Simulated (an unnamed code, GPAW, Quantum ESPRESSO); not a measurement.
# Monolayer Ta2CS2: surface electronic structure, part 5 of 8

Wanted: the bands by layer, the work function or ionisation potential, and valence spectra of monolayer Ta2CS2. Spin–orbit coupling is left out of the bands unless a step names it.

unnamed code, Quantum ESPRESSO 7.5 and GPAW 26.7.0; DFT, LDA, plane-wave PAW, default files, scalar-relativistic (the session's first sound run).

So far, work function, upper face (eV): step 3 (relaxing the atoms, LDA) 5.67; step 4 (bands by layer, LDA) 5.67; step 6 (Quantum ESPRESSO: planar potential) 5.68.

## Step 8: Quantum ESPRESSO: bands

Level of this step: DFT, LDA, plane waves, ultrasoft GBRV pseudopotentials, scalar-relativistic (Quantum ESPRESSO).

The bands are solved at chosen points on the fixed potential, and their plane-wave coefficients give each state's share by layer.

File bands.in:

```
&control
  calculation = 'bands'
  prefix = 'pes'
  outdir = './tmp'
  pseudo_dir = './pp'
  verbosity = 'high'
/
&system
  ibrav = 0
  nat = 5
  ntyp = 3
  ecutwfc = 40.0
  ecutrho = 200.0
  occupations = 'smearing'
  nbnd = 29
  smearing = 'fd'
  degauss = 0.00367
/
&electrons
  conv_thr = 3e-08
  mixing_beta = 0.3
  electron_maxstep = 120
  mixing_mode = 'local-TF'
  diago_full_acc = .true.
/
ATOMIC_SPECIES
S 32.0600 s_lda_v1.4.uspp.F.UPF
Ta 180.9479 ta_lda_v1.uspp.F.UPF
C 12.0110 c_lda_v1.2.uspp.F.UPF
CELL_PARAMETERS angstrom
 3.287842823 0.000000000 0.000000000
 -1.643921412 2.847355408 0.000000000
 0.000000000 0.000000000 20.571819814
ATOMIC_POSITIONS crystal
S 0.333333333 0.666666667 0.632580388
Ta 0.000000000 -0.000000000 0.555809402
C 0.666666667 0.333333333 0.500000000
Ta 0.333333333 0.666666667 0.444190598
S 0.000000000 -0.000000000 0.367419612
K_POINTS crystal
48
 0.33333333 0.33333333 0.00000000 1
 0.31666667 0.31666667 0.00000000 1
 0.30000000 0.30000000 0.00000000 1
 0.28333333 0.28333333 0.00000000 1
 0.26666667 0.26666667 0.00000000 1
 0.25000000 0.25000000 0.00000000 1
 ! [... 40 more points ...]
 0.36666667 0.26666667 0.00000000 1
 0.35000000 0.30000000 0.00000000 1
```

The run is started by

```bash
OMP_NUM_THREADS=1 mpirun -n 4 pw.x -nk 4 -in bands.in > bands.out
```

Log:

```text
[banner, memory and clock lines left out]
Program PWSCF v.7.5 starts

          URL

     Atomic positions and unit cell read from directory:
     ./tmp/pes.save/

     Message from routine setup:
     using ibrav=0 with symmetry is DISCOURAGED, use correct ibrav instead

     G-vector sticks info

     bravais-lattice index     =            0
     lattice parameter (alat)  =       6.2131  a.u.
     unit-cell volume          =    1299.6369 (a.u.)^3
     number of atoms/cell      =            5
     number of atomic types    =            3
     number of electrons       =        42.00
     number of Kohn-Sham states=           29
     kinetic-energy cutoff     =      40.0000  Ry
     charge density cutoff     =     200.0000  Ry
     Exchange-correlation= SLA  PZ   NOGX NOGC
                           (   1   1   0   0   0   0   0)

     celldm(1)=   6.213122  celldm(2)=   0.000000  celldm(3)=   0.000000
     celldm(4)=   0.000000  celldm(5)=   0.000000  celldm(6)=   0.000000

     crystal axes: (cart. coord. in units of alat)
               a(1) = (   1.000000   0.000000   0.000000 )
               a(2) = (  -0.500000   0.866025   0.000000 )
               a(3) = (   0.000000   0.000000   6.256935 )

     reciprocal axes: (cart. coord. in units 2 pi/alat)
               b(1) = (  1.000000  0.577350 -0.000000 )
               b(2) = (  0.000000  1.154701  0.000000 )
               b(3) = (  0.000000 -0.000000  0.159823 )

     PseudoPot. # 1 for S  read from file:
     ./pp/s_lda_v1.4.uspp.F.UPF
     Pseudo is Ultrasoft + core correction, Zval =  6.0
     Generated by new atomic code, or converted to UPF format
     Using radial grid of  907 points,  6 beta functions with:
                l(1) =   0
                l(2) =   0
                l(3) =   1
                l(4) =   1
                l(5) =   2
                l(6) =   2
     Q(r) pseudized with  8 coefficients,  rinner =    1.300   1.300   1.300
                                                       1.300   1.300

     PseudoPot. # 2 for Ta read from file:
     ./pp/ta_lda_v1.uspp.F.UPF
     Pseudo is Ultrasoft + core correction, Zval = 13.0
     Generated by new atomic code, or converted to UPF format
     Using radial grid of  921 points,  7 beta functions with:
                l(1) =   0
                l(2) =   0
                l(3) =   1
                l(4) =   1
                l(5) =   2
                l(6) =   2
                l(7) =   3
     Q(r) pseudized with  6 coefficients,  rinner =    1.300   1.300   1.300
                                                       1.300   1.300   1.300
                                                       1.300

     PseudoPot. # 3 for C  read from file:
     ./pp/c_lda_v1.2.uspp.F.UPF
     Pseudo is Ultrasoft + core correction, Zval =  4.0
     Generated by new atomic code, or converted to UPF format
     Using radial grid of  721 points,  4 beta functions with:
                l(1) =   0
                l(2) =   0
                l(3) =   1
                l(4) =   1
     Q(r) pseudized with  8 coefficients,  rinner =    1.100   1.100   1.100

     atomic species   valence    mass     pseudopotential
     S                 6.00    32.06000     S ( 1.00)
     Ta               13.00   180.94790     Ta( 1.00)
     C                 4.00    12.01100     C ( 1.00)

     12 Sym. Ops., with inversion, found ( 6 have fractional translation)

                                    s                        frac. trans.

      isym =  1     identity

 cryst.   s( 1) = (     1          0          0      )
                  (     0          1          0      )
                  (     0          0          1      )

 cart.    s( 1) = (  1.0000000 -0.0000000  0.0000000 )
                  (  0.0000000  1.0000000  0.0000000 )
                  (  0.0000000  0.0000000  1.0000000 )

      isym =  2     180 deg rotation - cart. axis [1,0,0]

 cryst.   s( 2) = (     1          0          0      )    f =( -0.3333333 )
                  (    -1         -1          0      )       (  0.3333333 )
                  (     0          0         -1      )       (  0.0000000 )

 cart.    s( 2) = (  1.0000000  0.0000000  0.0000000 )    f =( -0.5000000 )
                  (  0.0000000 -1.0000000  0.0000000 )       (  0.2886751 )
                  (  0.0000000  0.0000000 -1.0000000 )       (  0.0000000 )

      isym =  3     120 deg rotation - cryst. axis [0,0,1]

 cryst.   s( 3) = (     0          1          0      )
                  (    -1         -1          0      )
                  (     0          0          1      )

 cart.    s( 3) = ( -0.5000000 -0.8660254  0.0000000 )
                  (  0.8660254 -0.5000000  0.0000000 )
                  (  0.0000000  0.0000000  1.0000000 )

      isym =  4     120 deg rotation - cryst. axis [0,0,-1]

 cryst.   s( 4) = (    -1         -1          0      )
                  (     1          0          0      )
                  (     0          0          1      )

 cart.    s( 4) = ( -0.5000000  0.8660254  0.0000000 )
                  ( -0.8660254 -0.5000000  0.0000000 )
                  (  0.0000000  0.0000000  1.0000000 )

      isym =  5     180 deg rotation - cryst. axis [0,1,0]

 cryst.   s( 5) = (    -1         -1          0      )    f =( -0.3333333 )
                  (     0          1          0      )       (  0.3333333 )
                  (     0          0         -1      )       (  0.0000000 )

 cart.    s( 5) = ( -0.5000000 -0.8660254  0.0000000 )    f =( -0.5000000 )
                  ( -0.8660254  0.5000000  0.0000000 )       (  0.2886751 )
                  (  0.0000000  0.0000000 -1.0000000 )       (  0.0000000 )

      isym =  6     180 deg rotation - cryst. axis [1,1,0]

 cryst.   s( 6) = (     0          1          0      )    f =( -0.3333333 )
                  (     1          0          0      )       (  0.3333333 )
                  (     0          0         -1      )       (  0.0000000 )

 cart.    s( 6) = ( -0.5000000  0.8660254  0.0000000 )    f =( -0.5000000 )
                  (  0.8660254  0.5000000  0.0000000 )       (  0.2886751 )
                  (  0.0000000  0.0000000 -1.0000000 )       (  0.0000000 )

      isym =  7     inversion

 cryst.   s( 7) = (    -1          0          0      )    f =( -0.3333333 )
                  (     0         -1          0      )       (  0.3333333 )
                  (     0          0         -1      )       (  0.0000000 )

 cart.    s( 7) = ( -1.0000000  0.0000000  0.0000000 )    f =( -0.5000000 )
                  (  0.0000000 -1.0000000  0.0000000 )       (  0.2886751 )
                  (  0.0000000  0.0000000 -1.0000000 )       (  0.0000000 )

      isym =  8     inv. 180 deg rotation - cart. axis [1,0,0]

[...]
k(   12) = (   0.1500000   0.2598076   0.0000000), wk =   0.0416667
        k(   13) = (   0.1333333   0.2309401   0.0000000), wk =   0.0416667
        k(   14) = (   0.1166667   0.2020726   0.0000000), wk =   0.0416667
        k(   15) = (   0.1000000   0.1732051   0.0000000), wk =   0.0416667
        k(   16) = (   0.0833333   0.1443376   0.0000000), wk =   0.0416667
[...]
cryst. coord.
[...]
k(   41) = (   0.4666667   0.0666667   0.0000000), wk =   0.0416667
        k(   42) = (   0.4500000   0.1000000   0.0000000), wk =   0.0416667
        k(   43) = (   0.4333333   0.1333333   0.0000000), wk =   0.0416667
        k(   44) = (   0.4166667   0.1666667   0.0000000), wk =   0.0416667
        k(   45) = (   0.4000000   0.2000000   0.0000000), wk =   0.0416667
        k(   46) = (   0.3833333   0.2333333   0.0000000), wk =   0.0416667
        k(   47) = (   0.3666667   0.2666667   0.0000000), wk =   0.0416667
        k(   48) = (   0.3500000   0.3000000   0.0000000), wk =   0.0416667

     Dense  grid:    61747 G-vectors     FFT dimensions: (  27,  27, 180)

     Smooth grid:    44557 G-vectors     FFT dimensions: (  27,  27, 160)

     The potential is recalculated from file :
     ./tmp/pes.save/charge-density

     negative rho (up, down):  1.950E-01 0.000E+00
     Starting wfcs are   38 randomized atomic wfcs

     Band Structure Calculation
     Davidson diagonalization with overlap

     Computing kpt #:     1  of    12 on this pool

     Computing kpt #:     2  of    12 on this pool

     Computing kpt #:     3  of    12 on this pool

     Computing kpt #:     4  of    12 on this pool

     Computing kpt #:     5  of    12 on this pool

     Computing kpt #:     6  of    12 on this pool

     Computing kpt #:     7  of    12 on this pool

     Computing kpt #:     8  of    12 on this pool

     Computing kpt #:     9  of    12 on this pool

     Computing kpt #:    10  of    12 on this pool

     Computing kpt #:    11  of    12 on this pool

     Computing kpt #:    12  of    12 on this pool

     ethr =  7.14E-11,  avg # of iterations = 61.6

     End of band structure calculation

          k = 0.3333 0.5774 0.0000 (  5550 PWs)   bands (ev):

   -66.5950 -66.5950 -33.3857 -33.3744 -33.3744 -33.1536 -32.9894 -32.9894
   -10.4740 -10.4740  -9.4007  -4.1974  -4.1974  -3.3200  -3.2896  -1.9125
    -1.7886  -1.7886  -1.5096  -1.5096   2.6165   2.6165   2.8421   4.9745
     4.9745   5.4313   6.9114   7.3950   7.9487

          k = 0.3167 0.5485 0.0000 (  5528 PWs)   bands (ev):

   -66.5966 -66.5936 -33.3986 -33.3760 -33.3586 -33.1506 -32.9994 -32.9797
   -10.4852 -10.4799  -9.4025  -4.3592  -4.0584  -3.3006  -3.2565  -1.9141
    -1.8443  -1.7763  -1.5624  -1.3998   2.4433   2.5777   3.0857   4.8975
     5.0120   5.4617   6.9245   7.2923   7.9260

          k = 0.3000 0.5196 0.0000 (  5534 PWs)   bands (ev):

   -66.5984 -66.5923 -33.4121 -33.3789 -33.3384 -33.1426 -33.0104 -32.9700
   -10.5115 -10.5041  -9.4142  -4.4908  -3.9720  -3.2579  -3.1685  -1.9260
    -1.9061  -1.7892  -1.5753  -1.2590   2.3001   2.4404   3.4511   4.7952
     5.0100   5.5361   6.9383   7.1117   7.8838

          k = 0.2833 0.4907 0.0000 (  5522 PWs)   bands (ev):

   -66.6004 -66.5911 -33.4213 -33.3811 -33.3181 -33.1305 -33.0217 -32.9604
   -10.5534 -10.5445  -9.4438  -4.5716  -3.9163  -3.2074  -3.0645  -2.0015
    -1.9040  -1.8026  -1.5499  -1.1106   2.1755   2.3162   3.8090   4.6773
     5.0060   5.6077   6.9058   6.9428   7.8373

          k = 0.2667 0.4619 0.0000 (  5544 PWs)   bands (ev):

   -66.6027 -66.5901 -33.4262 -33.3815 -33.2985 -33.1158 -33.0331 -32.9513
   -10.6110 -10.6004  -9.4940  -4.5933  -3.8669  -3.1576  -2.9826  -2.1264
    -1.8493  -1.8022  -1.4746  -0.9653   2.0545   2.2100   4.1240   4.5585
     5.0298   5.6316   6.7905   6.8130   7.7911

          k = 0.2500 0.4330 0.0000 (  5544 PWs)   bands (ev):

   -66.6052 -66.5892 -33.4267 -33.3784 -33.2797 -33.0995 -33.0436 -32.9426
[...]
5.0924   5.5839   6.5880   6.7278   7.7481

          k = 0.2333 0.4041 0.0000 (  5542 PWs)   bands (ev):

[...]
5.1846   5.4713   6.3192   6.6768   7.7154

          k = 0.2167 0.3753 0.0000 (  5558 PWs)   bands (ev):

[...]
5.2779   5.3200   6.0119   6.6519   7.6914

          k = 0.2000 0.3464 0.0000 (  5546 PWs)   bands (ev):

[...]
5.1526   5.3381   5.6906   6.6568   7.6687

          k = 0.1833 0.3175 0.0000 (  5566 PWs)   bands (ev):

[...]
4.9908   5.3323   5.3761   6.6850   7.6456

          k = 0.1667 0.2887 0.0000 (  5566 PWs)   bands (ev):

[...]
4.8447   5.0911   5.2578   6.6878   7.6265

          k = 0.1500 0.2598 0.0000 (  5562 PWs)   bands (ev):

[...]
4.7196   4.8785   5.1302   6.5834   7.6158

          k = 0.1333 0.2309 0.0000 (  5552 PWs)   bands (ev):

[...]
4.6131   4.8183   4.9729   6.3418   7.6155

          k = 0.1167 0.2021 0.0000 (  5539 PWs)   bands (ev):

[...]
4.5088   4.8181   4.8847   6.0079   7.5554

          k = 0.1000 0.1732 0.0000 (  5541 PWs)   bands (ev):

[...]
4.3741   4.7103   4.9824   5.6359   7.3113

          k = 0.0833 0.1443 0.0000 (  5549 PWs)   bands (ev):

[...]
4.2072   4.6522   5.0696   5.2805   7.0808

[...]
k = 0.4667 0.3464 0.0000 (  5546 PWs)   bands (ev):

[...]
5.1197   5.4145   6.3320   6.9137   7.7270

          k = 0.4500 0.3753 0.0000 (  5564 PWs)   bands (ev):

[...]
5.2478   5.3678   6.1753   7.0519   7.6587

          k = 0.4333 0.4041 0.0000 (  5568 PWs)   bands (ev):

[...]
5.2980   5.4400   6.0288   7.2193   7.5388

          k = 0.4167 0.4330 0.0000 (  5548 PWs)   bands (ev):

[...]
5.2197   5.6581   5.9617   7.3316   7.4675

          k = 0.4000 0.4619 0.0000 (  5536 PWs)   bands (ev):

[...]
5.1495   5.6726   6.1898   7.2219   7.6123

          k = 0.3833 0.4907 0.0000 (  5514 PWs)   bands (ev):

[...]
-10.5778 -10.5114  -9.3741  -4.8148  -3.8746  -3.0791  -3.0278  -2.0855
    -2.0296  -1.6753  -1.4882  -1.0780   1.6898   3.3067   3.3266   4.6921
     5.0974   5.5926   6.5650   7.0964   7.7619

          k = 0.3667 0.5196 0.0000 (  5534 PWs)   bands (ev):

   -66.5980 -66.5926 -33.4191 -33.3786 -33.3348 -33.1423 -33.0071 -32.9732
   -10.5246 -10.4895  -9.3915  -4.5974  -3.9308  -3.1879  -3.1829  -1.9689
    -1.9568  -1.7399  -1.5405  -1.2458   1.9921   3.0563   3.1468   4.7925
     5.0606   5.5158   6.9439   6.9950   7.8728

          k = 0.3500 0.5485 0.0000 (  5532 PWs)   bands (ev):

   -66.5965 -66.5937 -33.4006 -33.3750 -33.3581 -33.1506 -32.9986 -32.9806
   -10.4889 -10.4762  -9.3995  -4.3846  -4.0411  -3.2905  -3.2596  -1.9191
    -1.8579  -1.7670  -1.5541  -1.3983   2.3163   2.8227   2.9680   4.8926
     5.0254   5.4567   6.9315   7.2584   7.9347

     XML data file, pseudopotentials, collected wavefunctions

```

A(k,E), total over k along the path and E. Zero: Fermi level.

Ten even steps from '0' (0.07 eV⁻¹) to '9' (5.39 eV⁻¹), each cell a mean:
```
343222465431113344322234311333
002434434433224421111333342100
011000121246764322345543344200
110000002101110012332000001331
520000000210001222210000000025
244210000122223321000000000012
001343322234542100000000000110
000002233223432100000000001100
000000000125452221000000121000
000000012353135555432222200000
000001333543534433465444310000
001234344323342343334455543100
233344433331002332321111134432
987642122332122322022100012579
344311232001110022211344455543
111345431000000013555556665311
454444322234443222255322212454
222233211221112222222222222222
432122342000000012100000001124
122210002100000121121000000121
000000000122222100001200012100
000000000000000000000022220000
```
Columns: k along the path (Å⁻¹) from 0 to 3.01; rows upwards: E (eV) from -7.7 to 3.07.

Peaks of A(k,E) at the labelled points: for each region the eleven nearest the zero at most, each over 6 % of that point's highest, and the highest may be left out; weight and spread sum the levels within three half widths or 0.3 eV, so near peaks share levels. Peaks of the spectral function, the first 40 of 74 rows:

```csv
point,weight on,E (eV),A (1/eV),weight near the peak,rms spread of levels (eV)
K,total,-6.08,4.396,2,0
K,total,-5.18,4.418,2,0.015
K,total,-3.68,6.538,5,0.163
K,total,-3.4,5.566,5,0.163
K,total,0.76,4.948,3,0.106
K,total,3.1,4.487,2,0
K,top,-6.08,0.842,0.366,0
K,top,-5.18,1.883,0.869,0.015
K,top,-3.66,2.418,1.882,0.157
K,top,-3.4,2.299,1.882,0.157
K,top,0.76,1.323,0.839,0.11
K,top,3.1,1.451,0.644,0
K,middle,-6.08,2.713,1.268,0
K,middle,-5.18,0.652,0.262,0.015
K,middle,-3.74,1.854,1.235,0.157
K,middle,0.74,2.309,1.323,0.099
K,middle,3.1,1.585,0.713,0
Γ,total,-7.18,2.161,1,0
Γ,total,-5.14,4.313,2,0
Γ,total,-3.78,2.261,1,0
Γ,total,-2.3,4.643,3,0.183
Γ,total,-1.94,2.862,3,0.183
Γ,total,-0.9,4.625,2,0
Γ,total,-0.26,4.813,3,0.187
Γ,total,0.12,2.847,3,0.187
Γ,total,1.92,5.615,3,0.064
Γ,top,-7.18,0.573,0.265,0
Γ,top,-5.14,0.717,0.326,0
Γ,top,-3.78,0.963,0.435,0
Γ,top,-2.3,1.879,1.204,0.181
Γ,top,-1.94,1.102,1.204,0.181
Γ,top,-0.9,1.159,0.476,0
Γ,top,-0.26,1.906,1.106,0.172
Γ,top,0.1,0.877,1.106,0.172
Γ,top,1.92,1.677,0.877,0.061
Γ,middle,-7.18,1.015,0.469,0
Γ,middle,-5.14,2.878,1.348,0
Γ,middle,-3.78,0.334,0.13,0
Γ,middle,-2.3,0.884,0.593,0.189
Γ,middle,-1.92,0.658,0.593,0.189
```

Levels are drawn here with a half width of 0.15 eV, so heights of A(k,E) don't compare between steps with other widths.

(Part 5 of 8 ends here.)

[Logs are printed without paths, hosts, clocks, repeated set-up lines and the standing remarks that a program may print on its own settings, such as how far it seeks lower states.]

[Hosts, paths, dates, database ids (printed as entryN), source tags and the programs' standing remarks are cut or masked in the printed files.]

[Maps of the electrostatic potential energy from the unnamed code leave out the sawtooth potential of an applied field or a dipole correction, so their vacuum need not be flat; work functions include it.]
